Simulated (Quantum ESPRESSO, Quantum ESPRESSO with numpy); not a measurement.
# What limits the mobility in BeSe, part 2 of 2

Wanted: Fröhlich constants, polaron energies and a first estimate of mobilities in BeSe. The cell was relaxed beforehand at this level; its volume lies 0.9 % over that of the starting entry.

Quantum ESPRESSO 7.5; DFT LDA, scalar-relativistic, plane waves, GBRV ultrasoft pseudopotentials.

So far, mean eps_0 (ions relaxed, fixed cell): step 6 (dynmat.x) 7.71.

The database entry behind the starting cell differs from later determinations by our own check (about 1.3 % short), so it need not match the best structure at ambient conditions.

**7. Zone-centre modes with the field of longitudinal waves**

Contents of dynmat.in:

```
&input
   fildyn = 'g.dyn'
   asr = 'simple'
   fileig = 'dynmat.eig'
   q(1) = 1.0
   q(2) = 0.0
   q(3) = 0.0
/
```

Command:

```sh
$ dynmat.x -in dynmat.in > dynmat.out
```

The program printed:

```text
[banner, memory and clock lines left out]
Program DYNMAT v.7.5

     Reading Dynamical Matrix from file g.dyn
     ...Force constants read
     ...epsilon and Z* read

     Polarizability (A^3 units)
     multiply by 0.366014 for Clausius-Mossotti correction
        13.589369    0.000000    0.000000
         0.000000   13.589369    0.000000
         0.000000    0.000000   13.589369

     IR activities are in (D/A)^2/amu units

# mode   [cm-1]    [THz]      IR
    1     -0.00   -0.0000    0.0000
    2     -0.00   -0.0000    0.0000
    3      0.00    0.0000    0.0000
    4    522.93   15.6772    6.3565
    5    522.93   15.6772    6.3565
    6    583.13   17.4817    6.3565
```

Run time: 0.47 s. Hardware: 1 thread of Arm Neoverse V2, shared host; peak memory 0.25 GiB.

Numbers from this step:

- frequencies: 0, 0, 0, 522.9, 522.9, 583.1 cm⁻¹

**8. Models fed with these numbers**

The masses and dielectric data now enter closed formulas: Feynman's polaron for polar coupling, and, with the potentials and the stiffness, relaxation times for acoustic, polar and impurity scattering.

This step: DFT LDA, scalar-relativistic, plane waves, GBRV ultrasoft pseudopotentials (Quantum ESPRESSO with numpy post-processing).

Numbers from this step:

```yaml
electron_hydrogenic_level: 76.5 meV, effective-mass donor or acceptor, conductivity mass and static constant
electron_bohr_radius: 12.2 Å
hole_hydrogenic_level: 113 meV, effective-mass donor or acceptor, conductivity mass and static constant
hole_bohr_radius: 8.26 Å
froehlich_estimate_of_the_gap_shift: -47 meV, zero-point, weak-coupling estimate
wannier_exciton_binding: 70.6, 45.7 meV, with eps_inf and with eps_static
```

Parabolic valleys; elastic rates added, polar scattering with in-scattering (Rode's ladder). Electrons at 300 K, model:

```tsv
n = N_ionised (cm^-3)	mobility (cm²/Vs)	|S| (uV/K)	conductivity (S/cm)	power factor (uW/cm K²)
1.00e15	879	1008	0.141	0.143
1.00e16	796	815	1.27	0.846
1.00e17	551	631	8.84	3.52
1.00e18	268	454	42.9	8.86
1.00e19	155	265	248	17.4
1.00e20	106	100	1700	17.1
```

Parabolic valleys; elastic rates added, polar scattering with in-scattering (Rode's ladder). Holes at 300 K, model:

```tsv
n = N_ionised (cm^-3)	mobility (cm²/Vs)	|S| (uV/K)	conductivity (S/cm)	power factor (uW/cm K²)
1.00e15	297	1100	0.0477	0.0576
1.00e16	283	905	0.454	0.371
1.00e17	231	717	3.7	1.9
1.00e18	137	539	21.9	6.38
1.00e19	75.7	355	121	15.3
1.00e20	62.2	159	996	25.1
```

Isotropic Froehlich model, one effective LO mode; binding, v, w, mass and radius near 0 K, while the mobility takes v and w at 300 K. Polarons, by row:

```tsv
carrier	Froehlich alpha	alpha hw (meV)	Feynman binding energy (meV)	v	w	model mass v²/w² (band masses)	radius (Å)	Hellwarth mobility at 300 K (cm²/Vs)
electron	0.267	19.3	19.5	2.97	2.91	1.04	58.5	571
hole	0.384	27.7	28	2.99	2.9	1.06	33.9	263
```

300 K, model. The mobility by carriers; values in cm²/Vs:

```tsv
carriers (cm^-3)	electron, mobility	hole, mobility
1.0e15	879	297
1.0e16	796	283
1.0e17	551	231
1.0e18	268	137
1.0e19	155	75.7
1.0e20	106	62.2
```

Models at n = N_ionised = 1e16 cm^-3; no intervalley or optical deformation scattering. The electron mobility by temperature; values in cm²/Vs:

```tsv
temperature (K)	Hellwarth polaron	acoustic	polar optical	impurity	total
100	61900	14900	4.6e5	7150	3670
150	5440	8090	28200	11300	2970
200	1720	5260	6650	15800	1930
300	571	2860	1410	25800	796
400	336	1860	611	36800	422
500	245	1330	366	48700	273
700	169	803	207	74500	161
```

Models at n = N_ionised = 1e16 cm^-3; no intervalley or optical deformation scattering. Table of hole mobility by temperature; values in cm²/Vs:

```tsv
temperature (K)	Hellwarth polaron	acoustic	polar optical	impurity	total
100	28500	3210	2.2e5	6070	1540
150	2510	1750	13300	9760	1050
200	789	1130	3130	13800	658
300	263	617	662	22800	283
400	155	401	287	32700	156
500	113	287	172	43400	103
700	78	173	97.3	66900	60.8
```

Formulas: α = (e²/4πε₀ħ)(1/ε∞ − 1/ε₀)√(m/2ħω) with the density-of-states mass of one valley; Feynman's variational v and w at temperature (Ōsaka), with Hellwarth's mobility on the conductivity mass; acoustic rate ∝ D² kT g(E)/C; Brooks–Herring impurities; elastic rates added at each energy, and the polar term solved with its in-scattering on Rode's ladder of energies E ± ħω; hydrogenic level 13.6 eV · m/ε₀² on the conductivity mass. The relaxation-time rows were computed again from the same inputs, since a first pass had left out the in-scattering and read low.

The models took:

| Item | Value |
| --- | --- |
| masses from | DFT LDA, scalar-relativistic, plane waves, GBRV ultrasoft pseudopotentials  |
| coupling from | DFT LDA, scalar-relativistic, plane waves, GBRV ultrasoft pseudopotentials  |
| ε∞ | 6.196  |
| ε static | 7.705  |
| LO energy | 72.3 meV, effective (Hellwarth-Biaggio B) |
| longitudinal modulus | 162.5 GPa |
| potential reference | deepest semicore band  |
| electron DOS mass | 0.38 m_e, one valley and band |
| electron conductivity mass | 0.334 m_e |
| electron valleys or bands | 3  |
| electron deformation potential | 6.66 eV (0.5 at least) |
| hole DOS mass | 0.784 m_e, one valley and band |
| hole conductivity mass | 0.494 m_e |
| hole valleys or bands | 3  |
| hole deformation potential | 6.85 eV (0.5 at least) |

**9. Summary of results**

```yaml
electron_polaron: α = 0.267, binding 19.5 meV, Hellwarth mobility (polar modes) 571 cm²/Vs at 300 K
hole_polaron: α = 0.384, binding 28 meV, Hellwarth mobility (polar modes) 263 cm²/Vs at 300 K
electron_mobility_model_300_k_1e17_cm_minus3: 551 cm²/Vs
hole_mobility_model_300_k_1e17_cm_minus3: 231 cm²/Vs
electron_hydrogenic_level: 76.5 meV, effective-mass donor or acceptor, conductivity mass and static constant
electron_bohr_radius: 12.2 Å
hole_hydrogenic_level: 113 meV, effective-mass donor or acceptor, conductivity mass and static constant
hole_bohr_radius: 8.26 Å
froehlich_estimate_of_the_gap_shift: -47 meV, zero-point, weak-coupling estimate
wannier_exciton_binding: 70.6, 45.7 meV, with eps_inf and with eps_static
```

In words: The relaxation-time mobilities include in-scattering, computed again from the inputs after a first pass without it. Both carriers couple weakly to the polar modes (α under 1), and a band picture holds. The continuum model cannot tell whether a carrier traps itself on a few atoms, as holes do in many halides and oxides. Two models stand side by side: the polaron model dresses the carrier and counts polar modes alone, while the relaxation-time model keeps the bare mass and adds acoustic and impurity scattering, so their mobilities need not agree. Hellwarth's formula also reads low where kT is well under the phonon energy, by about 3kT/2ħω. For electrons at 300 K and 1e16 cm⁻³ the polar optical scattering limits the model's mobility. For holes at 300 K and 1e16 cm⁻³ the acoustic scattering limits the model's mobility. These are closed-form models on parabolic, isotropic bands, good for trends. They leave out intervalley, optical deformation and piezoelectric scattering, so where polar coupling is weak the mobilities can be several times too high, for holes up to ten times. Semilocal functionals usually give gaps that are too small, and light masses that are too light along with them. Spin–orbit coupling is left out, which can shift and split bands of the heavier elements.

[Launcher and loader lines and one remark on files are left out of these logs.]

[Logs are printed without paths, hosts, clocks, repeated set-up lines and the standing remarks that a program may print on its own settings, such as how far it seeks lower states.]

[Hosts, paths, dates, database ids (printed as entryN), source tags and the programs' standing remarks are cut or masked in the printed files.]
